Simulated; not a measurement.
# Mg_i (void) in BP (F-43m), charge 0, part 2 of 2

One charge state (0) of a interstitial in BP (F-43m), run in a cell of 54 host atoms with 1 Mg put in.

Plane-wave PAW DFT, r2SCAN; relaxation and single points of a defect supercell.

So far: Set-up; Relaxing the atoms, r2SCAN.

## (3) Single point on the relaxed structure

Level of this step: plane-wave PAW DFT, r2SCAN; single point of a neutral defect supercell on the structure relaxed with r2SCAN; PAW set soft_1.

This run also reports how far each state near the gap is spread.

Input file q0.point/input.yaml:

```yaml
crystal:
  checkpoint: "../q0.relax.run"
  host: checkpoint
basis:
  ecutwfc: 500
  xc_grid: 2
hamiltonian:
  xc: r2scan
  pseudopotentials: { kind: paw, paw: { folder: soft_1 } }
kpoints:
  mp_grid: { grid: [2, 2, 2], shift: [0.5, 0.5, 0.5] }
scf:
  occupations: { method: fixed }
  max_iter: 100
output:
  forces: true
  eigenvalues: true
  charged_corrections:
    epsilon: 9.31
    static_epsilon: 9.42
    defect_position: [0.75, 0.083333, 0.75]
  eigenstates: { localisation: true }
  populations: true
  band_densities: [{ bands: [v1, v1] }, { bands: [c1, c1] }]
  write_density: true
  write_potential: true
  volumetric_format: npy
  elf: true
checkpoint:
  read: "../q0.relax.run"
  write: "../q0.point.run"
  compress: false
  write_wavefunctions: false
  write_every: 100000
```

On the command line:

```
> dft run input.yaml --threads 4 --pin off --max-ram 7536MiB --backend cpu --events-out ev --progress --plain --runs-dir out
```

Numbers of over 12 decimals in the logs are rounded to 6 here.

Output:

```text
[...]
crystal.checkpoint: the structure is that of <dir>, a `relax` run, at its step 8: its result, under r2scan at a charge of 0 e; 55 atoms read, 0 with a starting moment; crystal.structure_sha256 for this input is
[...]
Crystal: 55 atoms, lattice volume = 630.129 Å³
Basis set: ecut = 500 eV, 16049 PW (Γ), exchange–correlation on 144×144×144 points (8 copies of the dense FFT grid, shifted against one another)
Bands: 168, of which v1, the nominal top of the filled ones, is band 113 counted from 1 (112 counted from 0)
Symmetry: 1 space group operations
[...]
k-points: 4 of 8 (time reversal used)
[...]
Stability of the state it starts from, as read at its close in the unpolarized treatment: not read negative (Ritz values of 1 − χ₀K, real part plus size of imaginary part, from 1.0 to 1.5, by its mixing steps under no symmetry)
[...]
SCF iter   1: F=—  HF=-26670.786174 eV  |F-HF|=—  |Δ(HF+E_count)|=         —  Δρ=4.45e-7  dr2=1.25e-9  dr2_τ=2.03e-11  ethr=1.77e-12  ⟨swp⟩=3.0  Hψ=1585  notcnv=0
[...]
SCF iter   2: F=-26670.786174 eV  HF=-26670.786174 eV  |F-HF|=2.55e-10  |Δ(HF+E_count)|=  4.00e-10  Δρ=2.85e-7  dr2=5.06e-10  dr2_τ=7.18e-12  ethr=1.00e-12  ⟨swp⟩=7.8  Hψ=2788  notcnv=0
SCF 1 converged in 2 iterations: F = -26670.786174 eV  dr2 = 5.06e-10
[...]
SCF converged after 2 iterations
Free energy (F): -26670.786174 eV
[...]
Internal energy: -26670.786174 eV  (E = F + TS)
E sigma→0 (E₀):  -26670.786174 eV
Fermi energy:    11.070231 eV
[...]
--- Forces (eV/Å), atoms counted from 1 ---
  atom   1  B     -0.00025340     0.00415025    -0.00358149
  atom   2  P      0.00234489     0.00028911    -0.00056338
  [... 2 atoms left out ...]
  atom   5  B     -0.00759412     0.00253420     0.00033215
  [... 16 atoms left out ...]
  atom  22  P     -0.00008063    -0.01131645     0.00355867
  [... 1 atom left out ...]
  atom  24  P      0.00025722     0.00473196     0.00580541
  [... 12 atoms left out ...]
  atom  37  B      0.00650908    -0.01105482     0.00334543
  [... 2 atoms left out ...]
  atom  40  P     -0.00213589     0.01753299    -0.00832619
  atom  41  B     -0.01686011     0.00413871     0.00483791
  [... 5 atoms left out ...]
  atom  47  B      0.00804644     0.00249316    -0.01317736
  [... 4 atoms left out ...]
  atom  52  P      0.00319204    -0.00181389    -0.00038700
  [... 1 atom left out ...]
  atom  54  P      0.00003876    -0.01257205     0.01524174
  atom  55  Mg     0.01895461     0.01352827     0.00939393
  max |Σ_I F_I| component: 3.22e-3 eV/Å
--- Band table (eV) ---
[...]
[... further k-points left out ...]
--- Löwdin populations: 55 sites ---
  site symbol       q [e]
     0      B      3.6562
     1      P      4.2893
  [... 2 atoms left out ...]
     4      B      3.7440
  [... 16 atoms left out ...]
    21      P      4.4136
  [... 1 atom left out ...]
    23      P      4.4164
  [... 12 atoms left out ...]
    36      B      3.7425
  [... 2 atoms left out ...]
    39      P      4.4140
    40      B      3.7394
  [... 5 atoms left out ...]
    46      B      3.7427
  [... 4 atoms left out ...]
    51      P      4.4153
  [... 1 atom left out ...]
    53      P      4.4139
    54     Mg      8.3057
  spilling = 0.009692 (of n_electrons = 226.000000)
--- Band densities, each state counted as filled ---
  window                                       electrons  max residual (eV)  cut levels
  bands: [v1, v1]                               2.000000             3.3e-9           0
  bands: [c1, c1]                               2.000000             1.9e-5           0
```

Wall time 26 s (4 threads of Arm Neoverse V1, shared host); peak memory 2.7 GiB; 1.7 min of CPU time.

From eigenstates.tsv, first k-point; energies on the run's zero. The participation number counts the atoms that a state is spread over, of 55; bands count from 0.

| spin | band | energy (eV) | occupation | participation | largest share on | share |
| --- | --- | --- | --- | --- | --- | --- |
| both | 107 | 8.235 | 2.00 | 53.6 | B33 | 0.03 |
| both | 108 | 8.236 | 2.00 | 53.6 | B33 | 0.03 |
| both | 109 | 8.439 | 2.00 | 52.6 | B33 | 0.03 |
| both | 110 | 9.185 | 2.00 | 53.2 | B15 | 0.02 |
| both | 111 | 9.185 | 2.00 | 53.2 | B27 | 0.02 |
| both | 112 | 11.070 | 2.00 | 49.7 | P40 | 0.04 |
| both | 113 | 11.122 | 0.00 | 50.3 | P24 | 0.03 |
| both | 114 | 11.158 | 0.00 | 48.7 | B41 | 0.04 |
| both | 115 | 11.414 | 0.00 | 43.5 | B5 | 0.04 |
| both | 116 | 11.465 | 0.00 | 45.9 | B37 | 0.04 |
| both | 117 | 11.552 | 0.00 | 48.8 | B41 | 0.04 |

Under r2SCAN at the first k-point of a 2×2×2 shifted mesh, the highest filled state is spread over 50 of 55 atoms, and the lowest empty one, 0.05 eV above it, is spread over 50 of 55 atoms.

Valence electrons by atom (Löwdin), nearest atoms first, with the excess over far atoms of the same element, which can also hold differences between inequivalent host sites (the log counts sites from 0):

| atom | distance from the centre (Å) | electrons | excess |
| --- | --- | --- | --- |
| Mg55 | 0.01 | 8.306 | - |
| B47 | 2.07 | 3.743 | 0.092 |
| B41 | 2.07 | 3.739 | 0.088 |
| B5 | 2.08 | 3.744 | 0.093 |
| B37 | 2.08 | 3.742 | 0.091 |
| P24 | 2.37 | 4.416 | 0.131 |
| P40 | 2.38 | 4.414 | 0.129 |
| P22 | 2.38 | 4.414 | 0.128 |

Smooth density of the highest filled band in the ac plane at fractional y = 0.083, through the centre, with atoms of Mg within 0.45 Å of it.

Ten even steps from '0' (0.07 × 1e-2 Å⁻³) to '9' (1.02 × 1e-2 Å⁻³), each cell a mean:
```
332100013432111115863101122
132210011222232224785322110
012222100012345433466554210
001233210001356642234676410
001122210001346653112367531
101112221001235664200136642
311001122100113577421114676
742000023210001257742112589
974200012331000025765432359
675421112343221112566664324
245543111233333322345787421
013443210012344321123577520
001233210001233321112356531
000112221000112321101123431
100001233210001232110012332
310000134321000123310001123
331000012332100002321111111
233211100133332100122221100
123332110124555310012333200
012333210013577531001234210
001223210012478752001233310
000111221112357874210123321
100000133211234676411012332
311000124431111257631001343
```
Columns run along a (9.6 Å), rows up along c (9.6 Å). Atoms in or near the plane, at fractional coordinates: Mg at (0.75, 0.75).

Smooth density of the lowest empty band in the ac plane at fractional y = 0.083, through the centre, with atoms of Mg within 0.45 Å of it.

Values in units of 1e-3 Å⁻³, 13 rows by 16 columns, each cell a mean:
```
2.7 2.0 1.9 1.7 2.1 2.3 1.7 3.2 5.2 7.9 8.3 6.0 3.1 2.2 2.0 2.2
4.7 3.1 2.3 2.3 1.7 2.7 2.7 3.8 6.9 5.7 5.3 7.4 5.6 3.6 1.3 2.3
5.1 4.5 2.1 1.5 1.4 1.3 1.8 2.3 4.6 6.3 3.6 2.9 2.7 5.5 3.3 2.5
6.6 6.8 3.7 1.0 1.0 1.3 1.5 2.6 3.6 3.7 2.4 1.5 2.3 4.7 7.2 4.5
6.7 7.7 5.4 2.2 0.6 2.1 2.1 3.3 6.0 6.1 2.3 2.5 3.9 3.4 6.4 6.8
9.6 8.1 5.9 3.1 1.2 1.7 2.2 3.4 6.6 7.6 5.6 4.1 5.0 6.6 5.1 7.0
6.1 7.4 6.2 3.6 1.7 1.8 2.1 2.2 3.8 4.4 3.7 3.2 2.6 3.7 4.5 4.0
2.7 3.9 4.1 2.7 1.3 2.2 2.7 2.6 2.9 2.6 1.5 1.6 1.7 1.4 1.7 1.8
1.5 1.9 2.3 2.0 0.8 1.8 2.3 1.8 2.5 3.5 2.2 1.4 1.1 1.1 2.5 2.5
1.3 0.9 2.1 2.8 2.3 1.8 1.2 0.5 0.8 1.3 1.0 1.0 1.1 1.0 1.4 2.4
1.4 0.6 1.5 2.9 2.5 1.9 2.0 2.1 2.6 3.4 3.5 2.4 1.2 1.2 1.7 1.8
2.0 1.5 1.3 1.7 1.5 1.4 2.5 4.2 5.7 6.5 7.5 6.5 4.3 2.3 1.4 1.9
2.2 1.9 1.7 1.9 1.2 0.5 1.6 3.8 7.4 9.2 8.3 7.5 5.6 4.5 3.1 1.6
```
Columns run along a (9.6 Å), rows up along c (9.6 Å). Atoms in or near the plane, at fractional coordinates: Mg at (0.75, 0.75).

ELF in the ac plane at fractional y = 0.083, through the centre, with atoms of Mg within 0.45 Å of it. It is the smooth field of the valence electrons, not physical close to the nuclei.

Ten even steps from '_' (0.02) to '@' (0.87), each cell a mean:
```
@@**--....--**@@@@@@**--..__::++%%@@%%**--..__::**@@@@
%%##++::..::==##%%%%##==::..::==**%%%%##==::..::==**%%
**++==--::::::==++**++==::::::::--==++====--::::::--++
::::......::::....::::......::::..____......::::......
________..::::..__________..::::..__::--::..__::::..__
__________::====::__________::====....::..::..::==--::
--..____..--**##++--..____..--++**++::::::::::..++**++
**--..____--##@@@@##--..__..--**%%%%**::..::....**%%%%
@@**--....::**@@@@@@**--....--**%%@@%%**::____::++%%@@
%%##++--..::==##%%%%##==::..::==##%%%%##==::..::==**%%
++++==--::::::==++**++==--::::--==++**++==::::::::--==
::::::....::::....::::....::::::::::::::......::::....
________..::::..__________..::::..__________..::::..__
__________::==--::__________::====::__________::==--::
--________--**##++--______..--**##++--..____..--****++
##--..____--##@@@@##--..__..--##@@@@##--..__..--##@@@@
@@**--....::**@@@@@@**--....::**@@@@@@**--....--**%%@@
%%##++::..::==##%%%%##==::..::==##%%%%##++::..::==##%%
**++==--::::::==++**++==--::::::--++**++==--::::--==++
::::::..::::::....::::......::::....::::....::::::....
________..::::..__________..::--::__________..::::::__
__________::====::________..--====::__________::====::
--______..--**##++--______..--**##**--..____..--**##**
##--..____--##@@@@##--______--##@@%%##--..____--##@@@@
```
Columns run along a (9.6 Å), rows up along c (9.6 Å). Atoms in or near the plane, at fractional coordinates: Mg at (0.75, 0.75).

## (4) Summary of results

| Item | Value |
| --- | --- |
| charge | 0 |
| total moment | none, the run has no spin polarisation |
| energy gained in the first finished relaxation of this state as set up | 3.09 eV, from the start as set up |
| largest displacement from the places given at the start | 0.12 Å |
| neighbours of Mg55 | B 2.07, B 2.08, B 2.08, B 2.08, P 2.38, P 2.38, P 2.38, P 2.38, P 2.38, P 2.38 Å |
| highest filled state at the first k-point | spread over 50 of 55 atoms |
| lowest empty state at the first k-point | 0.05 eV above it, spread over 50 of 55 atoms |

At charge 0 the cell relaxes by 3.09 eV from its start (a figure that depends in part on that start) in its first finished relaxation; after the last one (r2SCAN) atoms stand up to 0.12 Å from the places given at the start; at the first k-point the highest filled state is spread over 50 of 55 atoms and the lowest empty one lies 0.05 eV above it. place-levels (r2SCAN) holds charge 0 at 0 μB (lowest) and 2 μB (0.61 eV over the lowest), and puts (+1/0) at 1.27 eV above the valence top, with a gap of 1.41 eV. The energy fell by 3.085 eV from the randomly displaced start; against the sites as typed, B47 ends farthest off, by 0.12 Å, once the mean shift is taken out. Limits: r2SCAN makes the gap too small and tends to spread out bound carriers.

[Logs are printed without paths, hosts, clocks, repeated set-up lines and the standing remarks that a program may print on its own settings, such as how far it seeks lower states.]

[Hosts, paths, dates, database ids (printed as entryN), source tags and the programs' standing remarks are cut or masked in the printed files.]

[A defect's name tells the site on which it was built; relaxed atoms can leave that site.]

[For some hosts the program warned that the k-mesh of the response run may be too coarse for force constants and the static dielectric constant; such warnings are not shown here.]
